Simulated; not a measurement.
**CaMg3Si4O12 (C2): Ca_Mg (site 2), q = −1**

Wanted: the geometry of Ca_Mg (site 2) at charge −1 in CaMg3Si4O12 (C2), and the states that it brings. We take a cell of 80 host atoms with 1 Mg taken out and 1 Ca put in.

Program: an electronic-structure code. Level of theory: plane-wave PAW DFT, PBEsol; relaxation and single points of a defect supercell at fixed charge in a uniform background. Results are calculated unless marked as measured.

## Step 1: Starting point

The cell holds 80 atoms: 5 Ca, 11 Mg, 16 Si and 48 O. Its edges and angles: a = 10.321 Å, b = 9.607 Å, c = 13.176 Å, α = 51.0°, β = 61.9°, γ = 82.7°. It derives from CaMg3Si4O12 (space group C2). Nearest the centre at fractional (0.372, 0.628, 0.372): Ca13 at 0.00 Å, O43 at 2.02 Å, O46 at 2.02 Å, O50 at 2.03 Å, O55 at 2.03 Å, O77 at 2.97 Å, O73 at 2.97 Å, O65 at 2.99 Å. The cell carries charge −1.

Known beforehand: the electronic dielectric constant, principal values (2.94, 2.96, 3.04), and the static one, principal values (7.02, 8.02, 8.51), from a response run on this crystal (DFPT, PBEsol) at that run's own cell.

The cell's shortest repeat is 9.6 Å.

The total moment is held at 1 μB.

## Step 2: Relaxation, PBEsol

Random displacements of about 0.05 Å break the site symmetry at the start, so that the relaxation can reach a distorted minimum if there is one. Forces are taken at one point at (¼, ¼, ¼). The cell holds 1 electron more than the neutral one, with a uniform background that keeps it neutral on the whole. The electron count is odd, so at least one spin is unpaired; this run locks the moment at 1 μB.

The input, qm1_M1.relax/input.yaml:

```yaml
crystal:
  lattice:
    - [-1.56522574, 8.88673613, 5.01060885]
    - [8.16220748, 0.0, 5.06687067]
    - [9.72743322, 8.88673613, 0.05626182]
  atoms:
    - { symbol: Ca, position: [0.40057932, 0.09942068, 0.40057932] }
    - { symbol: Ca, position: [0.40057932, 0.09942068, 0.90057932] }
    - { symbol: Ca, position: [0.90057932, 0.59942068, 0.40057932] }
    - { symbol: Ca, position: [0.90057932, 0.59942068, 0.90057932] }
    - { symbol: Mg, position: [0.20434025, 0.29565975, 0.20434025] }
    - { symbol: Mg, position: [0.20434025, 0.29565975, 0.70434025] }
    - { symbol: Mg, position: [0.70434025, 0.79565975, 0.20434025] }
    - { symbol: Mg, position: [0.70434025, 0.79565975, 0.70434025] }
    - { symbol: Mg, position: [0.04814516, 0.95185484, 0.04814516] }
    - { symbol: Mg, position: [0.04814516, 0.95185484, 0.54814516] }
    - { symbol: Mg, position: [0.54814516, 0.45185484, 0.04814516] }
    - { symbol: Mg, position: [0.54814516, 0.45185484, 0.54814516] }
    - { symbol: Ca, position: [0.37229638, 0.62770362, 0.37229638] }
    - { symbol: Mg, position: [0.37229638, 0.62770362, 0.87229638] }
    - { symbol: Mg, position: [0.87229638, 0.12770362, 0.37229638] }
    - { symbol: Mg, position: [0.87229638, 0.12770362, 0.87229638] }
    - { symbol: Si, position: [0.14703778, 0.34875196, 0.44414835] }
    - { symbol: Si, position: [0.14703778, 0.34875196, 0.94414835] }
    - { symbol: Si, position: [0.64703778, 0.84875196, 0.44414835] }
    - { symbol: Si, position: [0.64703778, 0.84875196, 0.94414835] }
    - { symbol: Si, position: [0.44414835, 0.06006191, 0.14703778] }
    - { symbol: Si, position: [0.44414835, 0.06006191, 0.64703778] }
    - { symbol: Si, position: [0.94414835, 0.56006191, 0.14703778] }
    - { symbol: Si, position: [0.94414835, 0.56006191, 0.64703778] }
    - { symbol: Si, position: [0.10340743, 0.90791398, 0.30247224] }
    - { symbol: Si, position: [0.10340743, 0.90791398, 0.80247224] }
    - { symbol: Si, position: [0.60340743, 0.40791398, 0.30247224] }
    - { symbol: Si, position: [0.60340743, 0.40791398, 0.80247224] }
    - { symbol: Si, position: [0.30247224, 0.68620635, 0.10340743] }
    - { symbol: Si, position: [0.30247224, 0.68620635, 0.60340743] }
    - { symbol: Si, position: [0.80247224, 0.18620635, 0.10340743] }
    - { symbol: Si, position: [0.80247224, 0.18620635, 0.60340743] }
    - { symbol: O, position: [0.18391684, 0.2127018, 0.4063647] }
    - { symbol: O, position: [0.18391684, 0.2127018, 0.9063647] }
    - { symbol: O, position: [0.68391684, 0.7127018, 0.4063647] }
    - { symbol: O, position: [0.68391684, 0.7127018, 0.9063647] }
    - { symbol: O, position: [0.4063647, 0.19701666, 0.18391684] }
    - { symbol: O, position: [0.4063647, 0.19701666, 0.68391684] }
    - { symbol: O, position: [0.9063647, 0.69701666, 0.18391684] }
    - { symbol: O, position: [0.9063647, 0.69701666, 0.68391684] }
    - { symbol: O, position: [0.06554872, 0.04019463, 0.3446763] }
    - { symbol: O, position: [0.06554872, 0.04019463, 0.8446763] }
    - { symbol: O, position: [0.56554872, 0.54019463, 0.3446763] }
    - { symbol: O, position: [0.56554872, 0.54019463, 0.8446763] }
    - { symbol: O, position: [0.3446763, 0.54958035, 0.06554872] }
    - { symbol: O, position: [0.3446763, 0.54958035, 0.56554872] }
    - { symbol: O, position: [0.8446763, 0.04958035, 0.06554872] }
    - { symbol: O, position: [0.8446763, 0.04958035, 0.56554872] }
    - { symbol: O, position: [0.23958827, 0.37304052, 0.00408905] }
    - { symbol: O, position: [0.23958827, 0.37304052, 0.50408905] }
    - { symbol: O, position: [0.73958827, 0.87304052, 0.00408905] }
    - { symbol: O, position: [0.73958827, 0.87304052, 0.50408905] }
    - { symbol: O, position: [0.00408905, 0.38328216, 0.23958827] }
    - { symbol: O, position: [0.00408905, 0.38328216, 0.73958827] }
    - { symbol: O, position: [0.50408905, 0.88328216, 0.23958827] }
    - { symbol: O, position: [0.50408905, 0.88328216, 0.73958827] }
    - { symbol: O, position: [0.01344268, 0.90595329, 0.23249688] }
    - { symbol: O, position: [0.01344268, 0.90595329, 0.73249688] }
    - { symbol: O, position: [0.51344268, 0.40595329, 0.23249688] }
    - { symbol: O, position: [0.51344268, 0.40595329, 0.73249688] }
    - { symbol: O, position: [0.23249688, 0.84810715, 0.01344268] }
    - { symbol: O, position: [0.23249688, 0.84810715, 0.51344268] }
    - { symbol: O, position: [0.73249688, 0.34810715, 0.01344268] }
    - { symbol: O, position: [0.73249688, 0.34810715, 0.51344268] }
    - { symbol: O, position: [0.45978569, 0.79368823, 0.05974129] }
    - { symbol: O, position: [0.45978569, 0.79368823, 0.55974129] }
    - { symbol: O, position: [0.95978569, 0.29368823, 0.05974129] }
    - { symbol: O, position: [0.95978569, 0.29368823, 0.55974129] }
    - { symbol: O, position: [0.05974129, 0.68678478, 0.45978569] }
    - { symbol: O, position: [0.05974129, 0.68678478, 0.95978569] }
    - { symbol: O, position: [0.55974129, 0.18678478, 0.45978569] }
    - { symbol: O, position: [0.55974129, 0.18678478, 0.95978569] }
    - { symbol: O, position: [0.28693546, 0.96796815, 0.1809872] }
    - { symbol: O, position: [0.28693546, 0.96796815, 0.6809872] }
    - { symbol: O, position: [0.78693546, 0.46796815, 0.1809872] }
    - { symbol: O, position: [0.78693546, 0.46796815, 0.6809872] }
    - { symbol: O, position: [0.1809872, 0.56410919, 0.28693546] }
    - { symbol: O, position: [0.1809872, 0.56410919, 0.78693546] }
    - { symbol: O, position: [0.6809872, 0.06410919, 0.28693546] }
    - { symbol: O, position: [0.6809872, 0.06410919, 0.78693546] }
  host:
    repeats: [1, 1, 1]
    atoms:
      - { symbol: Ca, position: [0.40057932, 0.09942068, 0.40057932] }
      - { symbol: Ca, position: [0.40057932, 0.09942068, 0.90057932] }
      # ... 78 more atoms of the perfect host
total_charge: -1
basis:
  ecutwfc: 420
  xc_grid: 2
hamiltonian:
  xc: pbesol
kpoints:
  mp_grid: { grid: [1, 1, 1], shift: [0.25, 0.25, 0.25] }
magnetization:
  spin_polarized: true
  initial_magnetization: 1
  spin_locking: { lock_magnetization: hard }
scf:
  occupations: { method: fixed }
  max_iter: 80
output:
  forces: true
  charged_corrections:
    epsilon: [[2.95, 0.0, 0.03], [0.0, 2.96, 0.0], [0.03, 0.0, 3.03]]
    static_epsilon: [[8.32, 0.0, -0.49], [0.0, 8.02, 0.0], [-0.49, 0.0, 7.21]]
    defect_position: [0.372296, 0.627704, 0.372296]
relax:
  f_tol: 0.02
  max_steps: 80
  random_displacement: { amplitude: 0.05, seed: 3185 }
checkpoint:
  write: "../qm1_M1.relax.run"
  compress: false
  write_wavefunctions: true
  write_every: 100000
```

On the command line:

```console
$ dft run input.yaml --threads 4 --pin off --max-ram 7536MiB --backend cpu --events-out ev --progress --plain --runs-dir out
```

Numbers of over 12 decimals in the logs are rounded to 6 here.

What it wrote:

```text
[... repeated set-up lines and file paths are left out, and long positions are rounded to six places ...]
Engine: dft, aarch64-unknown-linux-gnu
Pseudopotentials: kind: paw
Pseudopotential: Ca, paw, valence charge 10, recommended cutoff 420 eV (normal), Ca.paw
Pseudopotential: Mg, paw, valence charge 10, recommended cutoff 420 eV (normal), Mg.paw
Pseudopotential: Si, paw, valence charge 4, recommended cutoff 420 eV (normal), Si.paw
Pseudopotential: O, paw, valence charge 6, recommended cutoff 420 eV (normal), O.paw
Functional definition: PBEsol
  exchange = pbesol_x
  correlation = pbesol_c
Crystal: 80 atoms, lattice volume = 867.851 Å³
Basis set: ecut = 420 eV, 16945 PW (Γ), exchange–correlation on 144×144×180 points (8 copies of the dense FFT grid, shifted against one another)
Bands: 337, of which v1, the nominal top of the filled ones, is band 257 counted from 1 (256 counted from 0)
Symmetry: 1 space group operations
k-points: 1
Non-local potential: Ca, projectors of the file, l = 0: 3, l = 1: 2, l = 2: 2
Non-local potential: Mg, projectors of the file, l = 0: 3, l = 1: 2, l = 2: 1
Non-local potential: Si, projectors of the file, l = 0: 2, l = 1: 2, l = 2: 2
Non-local potential: O, projectors of the file, l = 0: 2, l = 1: 2, l = 2: 1
PAW form: soft (Blöchl's): semilocal exchange-correlation on the pseudo side does not see the compensation charge
PAW frozen core: Ca, regenerated for the run's functional, and the local potential with it (the file was generated under x = pbe(κ = 0.804, μ = 0.219515), c = pbe(β = 0.066725))
PAW frozen core: Mg, regenerated for the run's functional, and the local potential with it (the file was generated under x = pbe(κ = 0.804, μ = 0.219515), c = pbe(β = 0.066725))
PAW frozen core: Si, regenerated for the run's functional, and the local potential with it (the file was generated under x = pbe(κ = 0.804, μ = 0.219515), c = pbe(β = 0.066725))
PAW frozen core: O, regenerated for the run's functional, and the local potential with it (the file was generated under x = pbe(κ = 0.804, μ = 0.219515), c = pbe(β = 0.066725))
PAW one-centre angular grid: Ca, 110 points (default); XC on 64 Gauss nodes
PAW one-centre angular grid: Mg, 110 points (default); XC on 64 Gauss nodes
PAW one-centre angular grid: Si, 110 points (default); XC on 64 Gauss nodes
PAW one-centre angular grid: O, 110 points (default); XC on 64 Gauss nodes
Initial density: superposition of atomic densities (chi_scale 0.1, normalization cell, long waves kept (reshape's long-wave potential 0.18 eV rms))
Starting moments: Σ|m| = 1 μB on 80 of 80 sites
Initial wavefunctions: pseudopotential atomic-orbital guess
Functional: x = pbesol(κ = 0.804, μ = 0.123457), c = pbesol(β = 0.046)
SCF iter   1: F=—  HF=-67000.364216 eV  |F-HF|=—  |Δ(HF+E_count)|=         —  Δρ=4.80e-2 (↑4.80e-2 ↓4.59e-2)  dr2=1.19e2  dr2_m=2.68e-1  M=1.000 μB ∫|m|=1.039 μB  β_m=0.30  ethr=3.10e-3  ⟨swp⟩=11.0  Hψ=2981  notcnv=0  defer=149
preconditioner: auto → Resta (q_TF=auto, 2.499 Å⁻¹)  ε∞=3.4  [insulator: Δε(μ)=0.004 eV  Ē_g=15.842 eV  n_scr=224 (ndim 8)  ℏωp=24.7 eV  f_vac=0.000  ε∞_Penn≈3.4]
spin=Collinear: Resta preconditioning applied to the charge; magnetization (m = ρ↑ − ρ↓) channel mixes plain (no charge-response kernel on spin).
SCF iter   2: F=—  HF=-66977.234442 eV  |F-HF|=—  |Δ(HF+E_count)|=    2.31e1  Δρ=2.92e-2 (↑2.86e-2 ↓2.92e-2)  dr2=4.36e1  dr2_m=3.61e-2  M=1.000 μB ∫|m|=1.020 μB  β_m=0.49  ethr=3.10e-3  ⟨swp⟩=4.0  Hψ=1362  notcnv=0  defer=150
SCF iter   3: F=—  HF=-66964.874485 eV  |F-HF|=—  |Δ(HF+E_count)|=    1.24e1  Δρ=1.07e-2 (↑1.07e-2 ↓1.05e-2)  dr2=4.43e0  dr2_m=2.11e-2  M=1.000 μB ∫|m|=1.034 μB  β_m=0.54  ethr=3.10e-3  ⟨swp⟩=6.5  Hψ=1496  notcnv=0  defer=156
SCF iter   4: F=—  HF=-66963.869415 eV  |F-HF|=—  |Δ(HF+E_count)|=    1.01e0  Δρ=4.20e-3 (↑4.20e-3 ↓3.59e-3)  dr2=5.80e-1  dr2_m=1.11e-2  M=1.000 μB ∫|m|=1.040 μB  β_m=0.69  ethr=8.64e-4  ⟨swp⟩=4.0  Hψ=1132  notcnv=0  defer=156
SCF iter   5: F=—  HF=-66963.795785 eV  |F-HF|=—  |Δ(HF+E_count)|=   7.36e-2  Δρ=1.51e-3 (↑1.51e-3 ↓1.26e-3)  dr2=5.97e-2  dr2_m=1.41e-3  M=1.000 μB ∫|m|=1.039 μB  β_m=0.71  ethr=1.13e-4  ⟨swp⟩=4.0  Hψ=1125  notcnv=0  defer=157
SCF iter   6: F=—  HF=-66963.794814 eV  |F-HF|=—  |Δ(HF+E_count)|=   9.71e-4  Δρ=5.65e-4 (↑5.65e-4 ↓5.27e-4)  dr2=9.73e-3  dr2_m=1.05e-4  M=1.000 μB ∫|m|=1.038 μB  β_m=0.72  ethr=1.16e-5  ⟨swp⟩=4.5  Hψ=951  notcnv=0  defer=157
SCF iter   7: F=—  HF=-66963.795165 eV  |F-HF|=—  |Δ(HF+E_count)|=   3.51e-4  Δρ=2.03e-4 (↑2.03e-4 ↓1.97e-4)  dr2=1.16e-3  dr2_m=4.77e-6  M=1.000 μB ∫|m|=1.038 μB  β_m=0.73  ethr=1.90e-6  ⟨swp⟩=2.0  Hψ=1074  notcnv=0  defer=157
SCF iter   8: F=—  HF=-66963.795256 eV  |F-HF|=—  |Δ(HF+E_count)|=   9.04e-5  Δρ=6.35e-5 (↑6.35e-5 ↓5.91e-5)  dr2=1.24e-4  dr2_m=5.62e-7  M=1.000 μB ∫|m|=1.038 μB  β_m=0.75  ethr=2.26e-7  ⟨swp⟩=2.0  Hψ=919  notcnv=0  defer=157
SCF iter   9: F=—  HF=-66963.795267 eV  |F-HF|=—  |Δ(HF+E_count)|=   1.11e-5  Δρ=1.92e-5 (↑1.92e-5 ↓1.83e-5)  dr2=1.05e-5  dr2_m=5.05e-8  M=1.000 μB ∫|m|=1.038 μB  β_m=0.76  ethr=2.41e-8  ⟨swp⟩=2.5  Hψ=940  notcnv=0  defer=157
SCF iter  10: F=-66963.795267 eV  HF=-66963.795268 eV  |F-HF|=4.56e-7  |Δ(HF+E_count)|=   8.31e-7  Δρ=7.96e-6 (↑7.96e-6 ↓7.76e-6)  dr2=1.73e-6  dr2_m=7.37e-9  M=1.000 μB ∫|m|=1.038 μB  ethr=1.95e-9  ⟨swp⟩=4.0  Hψ=1693  notcnv=0
SCF 1 converged in 10 iterations: F = -66963.795267 eV  dr2 = 1.73e-6
  greatest PAW one-centre occupation: 1.000 electrons in one spin orbital (limit 2), on the Mg atom at site 11 (counted from 0), in its partial waves of l = 0
relax step   1: F+E_penalty+E_count = -66963.79526715 eV  Δ(F+E_penalty+E_count) = +0.000e0 eV  max|allowed force component| = 5.439e0 eV/Å  Δτ_max = 0.0000 Å  (10 SCF iters, dr2 threshold 1.00e-5 eV, accepted)
[... the SCF cycles and remarks between the steps are left out from here to the last step ...]
relax step   2: F+E_penalty+E_count = -66966.20412044 eV  Δ(F+E_penalty+E_count) = -2.409e0 eV  max|allowed force component| = 2.664e0 eV/Å  Δτ_max = 0.1399 Å  (6 SCF iters, dr2 threshold 1.00e-4 eV, accepted)
relax step   3: F+E_penalty+E_count = -66967.35714190 eV  Δ(F+E_penalty+E_count) = -1.153e0 eV  max|allowed force component| = 8.809e-1 eV/Å  Δτ_max = 0.2000 Å  (5 SCF iters, dr2 threshold 1.00e-4 eV, accepted)
relax step   4: F+E_penalty+E_count = -66967.58452623 eV  Δ(F+E_penalty+E_count) = -2.274e-1 eV  max|allowed force component| = 1.357e-1 eV/Å  Δτ_max = 0.0837 Å  (5 SCF iters, dr2 threshold 8.49e-5 eV, accepted)
relax step   5: F+E_penalty+E_count = -66967.59298063 eV  Δ(F+E_penalty+E_count) = -8.454e-3 eV  max|allowed force component| = 4.972e-2 eV/Å  Δτ_max = 0.0257 Å  (6 SCF iters, dr2 threshold 1.15e-6 eV, accepted)
SCF iter   1: F=—  HF=-66967.593818 eV  |F-HF|=—  |Δ(HF+E_count)|=         —  Δρ=2.04e-4 (↑2.00e-4 ↓2.04e-4)  dr2=1.26e-3  dr2_m=4.81e-7  M=1.000 μB ∫|m|=1.037 μB  β_m=0.30  ethr=2.40e-6  ⟨swp⟩=5.0  Hψ=1249  notcnv=0  defer=157
SCF iter   2: F=—  HF=-66967.593613 eV  |F-HF|=—  |Δ(HF+E_count)|=   2.05e-4  Δρ=1.39e-4 (↑1.36e-4 ↓1.39e-4)  dr2=5.58e-4  dr2_m=2.63e-7  M=1.000 μB ∫|m|=1.037 μB  β_m=0.58  ethr=2.46e-7  ⟨swp⟩=1.0  Hψ=690  notcnv=0  defer=157
SCF iter   3: F=—  HF=-66967.593455 eV  |F-HF|=—  |Δ(HF+E_count)|=   1.59e-4  Δρ=3.02e-5 (↑2.99e-5 ↓3.02e-5)  dr2=2.48e-5  dr2_m=3.91e-8  M=1.000 μB ∫|m|=1.037 μB  β_m=0.61  ethr=1.09e-7  ⟨swp⟩=2.0  Hψ=998  notcnv=0  defer=156
SCF iter   4: F=—  HF=-66967.593612 eV  |F-HF|=—  |Δ(HF+E_count)|=   1.58e-4  Δρ=1.01e-5 (↑1.01e-5 ↓1.01e-5)  dr2=2.63e-6  dr2_m=6.70e-9  M=1.000 μB ∫|m|=1.037 μB  β_m=0.66  ethr=4.84e-9  ⟨swp⟩=2.0  Hψ=1004  notcnv=0  defer=152
SCF iter   5: F=—  HF=-66967.593612 eV  |F-HF|=—  |Δ(HF+E_count)|=   2.65e-8  Δρ=2.96e-6 (↑2.96e-6 ↓2.93e-6)  dr2=2.52e-7  dr2_m=5.56e-10  M=1.000 μB ∫|m|=1.037 μB  β_m=0.75  ethr=5.12e-10  ⟨swp⟩=2.0  Hψ=861  notcnv=0  defer=152
SCF iter   6: F=-66967.593613 eV  HF=-66967.593613 eV  |F-HF|=1.06e-8  |Δ(HF+E_count)|=   6.46e-8  Δρ=1.17e-6 (↑1.15e-6 ↓1.17e-6)  dr2=3.82e-8  dr2_m=5.39e-11  M=1.000 μB ∫|m|=1.037 μB  ethr=1.95e-11  ⟨swp⟩=3.5  Hψ=1702  notcnv=0
SCF 6 converged in 6 iterations: F = -66967.593613 eV  dr2 = 3.82e-8
relax step   6: F+E_penalty+E_count = -66967.59361255 eV  Δ(F+E_penalty+E_count) = -6.319e-4 eV  max|allowed force component| = 5.493e-3 eV/Å  Δτ_max = 0.0069 Å  (6 SCF iters, accepted)
NSCF: frozen V_eff on 1 k-points
the band table was solved once a step of the walk had ended and its energy, with any forces and stress, was formed, with the checks that follow a solve (3114 applications of the Hamiltonian). They found nothing against the state; [...]
SCF converged after 6 iterations
Stability checked in part: among states of this total moment the steps that led to this state did not find it unstable. No probe was made; neither looks for a lower state of another moment (fixed_total_moment; see scf.lower_state_search)
Magnetization: 1.0000 μB (257.0000 up, 256.0000 down)
Absolute magnetization: 1.0385 μB (∫|ρ↑−ρ↓|, with the PAW one-centre terms)
Spin contamination: 0.0005 ħ² per cell (⟨S²⟩ above its minimum at these occupations)
Per-site moments (μB) at R_I (Å): [(0.00315975, 0.940688), (0.00313017, 0.940812), (0.00333722, 0.940352), [... 77 left out ...]
Free energy (F): -66967.593613 eV
Harris-Foulkes:  -66967.593613 eV  (|F-HF|=1.06e-8)
Internal energy: -66967.593613 eV  (E = F + TS)
E sigma→0 (E₀):  -66967.593613 eV
Fermi energy:    10.939280 (↑ 10.939280, ↓ 5.776033) eV
--- Per-component energies (eV) ---
  E_band       = -4530.477336
  E_kinetic    = 11515.651111
  E_local      = -38770.821355  (includes V_loc(G=0)·N_el)
  E_nonlocal   = 4086.227167
  E_hartree    = 13818.323259
  E_xc         = -5440.110366
  E_vxc        = -6595.734173  (∫ρ·V_xc dr)
  E_paw        = -22602.626420  (= ΣΔE_a)
  E_vpaw       = -2402.563141  (= ΣTr[D̂ρ^β])
  E_aug_tail   = 0.121141  (compensation charges beyond the density's cutoff)
  E_ewald      = -29577.798396
  E_core_change = 3.440247  (= ΣΔE_core)
  E_smearing   = -0.000000  (= −TS)
  E_closure    = -0.000000  (closes the sum)
  E_deformation_potential = -15.704678  (in the stress; not in F)
  Σ components = -66967.593613   (vs F -66967.593613, Δ=0.00e0)
--- Forces (eV/Å), atoms counted from 1 ---
  atom   1  Ca     0.00035889    -0.00066815     0.00119487
  atom   2  Ca    -0.00077881    -0.00149251     0.00415955
  [... 3 atoms left out ...]
  atom   6  Mg    -0.00008808     0.00055496    -0.00222318
  [... 6 atoms left out ...]
  atom  13  Ca    -0.00011342     0.00297187     0.00012224
  [... 29 atoms left out ...]
  atom  43  O      0.00274093    -0.00047528    -0.00057974
  [... 2 atoms left out ...]
  atom  46  O     -0.00189542    -0.00022370     0.00031570
  [... 3 atoms left out ...]
  atom  50  O     -0.00061049    -0.00178783     0.00126935
  [... 4 atoms left out ...]
  atom  55  O      0.00096715     0.00062577    -0.00166946
  [... 9 atoms left out ...]
  atom  65  O      0.00068796    -0.00086071    -0.00111557
  [... 3 atoms left out ...]
  atom  69  O      0.00010055    -0.00076762     0.00051867
  [... 3 atoms left out ...]
  atom  73  O      0.00007426     0.00200060    -0.00137175
  [... 3 atoms left out ...]
  atom  77  O      0.00140872     0.00181983     0.00031344
  [... 3 atoms left out ...]
  max |Σ_I F_I| component: 2.73e-5 eV/Å
--- Charged-cell corrections in eV (Makov–Payne, q = -1.000 e, ε = [[8.320, 0.000, -0.490], [0.000, 8.020, 0.000], [-0.490, 0.000, 7.210]]) ---
  F (periodic)     = -66967.593613  (uncorrected; the corrections below are reported, never added to it)
  E_corr1          = +0.277402  (monopole, q²α_M/2ε̄L, of the cell on which ε is isotropic)
  F Makov-Payne    = -66967.316211  (F + E_corr1; no measured alignment; for a localised charge, not one spread in a band: unchecked)
  no potential alignment in this run, which stands beside a crystal: run the host's input off dft write-host-input, and read the two finished runs by dft place-levels (neither reads a slab, a wire or a sheet, whose cell leaves a vacuum)
--- Band table (eV) ---
  k-point 0 ↑: bands = ["-66.7138", "-66.7003", "-66.6168", "-65.7713", [... 329 left out ...] "16.7926", "16.8119", "16.8938", "16.9343"]
  k-point 0 ↓: bands = ["-66.7033", "-66.6891", "-66.6053", "-65.7695", [... 329 left out ...] "16.8235", "16.8496", "16.9357", "16.9799"]
--- Relaxed structure (6 steps of the walk, 6 accepted, 0 SCFs on fresh bases) ---
  F+E_penalty+E_count = -66967.59361255 eV   max|allowed force component| = 5.493e-3 eV/Å
  atoms:
    - { symbol: Ca, position: [0.400422, 0.099322, 0.400664] }
    - { symbol: Ca, position: [0.403314, 0.101760, 0.897300] }
    [... 3 atoms left out ...]
    - { symbol: Mg, position: [0.204698, 0.293049, 0.705505] }
    [... 6 atoms left out ...]
    - { symbol: Ca, position: [0.349827, 0.649760, 0.350195] }
    [... 29 atoms left out ...]
    - { symbol: O, position: [0.567050, 0.542121, 0.343378] }
    [... 2 atoms left out ...]
    - { symbol: O, position: [0.342886, 0.547083, 0.567462] }
    [... 3 atoms left out ...]
    - { symbol: O, position: [0.229020, 0.340092, 0.522691] }
    [... 4 atoms left out ...]
    - { symbol: O, position: [0.522110, 0.907570, 0.229475] }
    [... 9 atoms left out ...]
    - { symbol: O, position: [0.461024, 0.792132, 0.062406] }
    [... 3 atoms left out ...]
    - { symbol: O, position: [0.062128, 0.684002, 0.461395] }
    [... 3 atoms left out ...]
    - { symbol: O, position: [0.291346, 0.956427, 0.192229] }
    [... 3 atoms left out ...]
    - { symbol: O, position: [0.191984, 0.559689, 0.291732] }
    [... 3 atoms left out ...]
```

Run time: 2.9 min. Hardware: 4 threads of Arm Neoverse V1, shared host; peak memory 3.4 GiB.

(Continued in part 2 of 2.)

[Logs are printed without paths, hosts, clocks, repeated set-up lines and the standing remarks that a program may print on its own settings, such as how far it seeks lower states.]

[Hosts, paths, dates, database ids (printed as entryN), source tags and the programs' standing remarks are cut or masked in the printed files.]

[A defect's name tells the site on which it was built; relaxed atoms can leave that site.]

[For some hosts the program warned that the k-mesh of the response run may be too coarse for force constants and the static dielectric constant; such warnings are not shown here.]
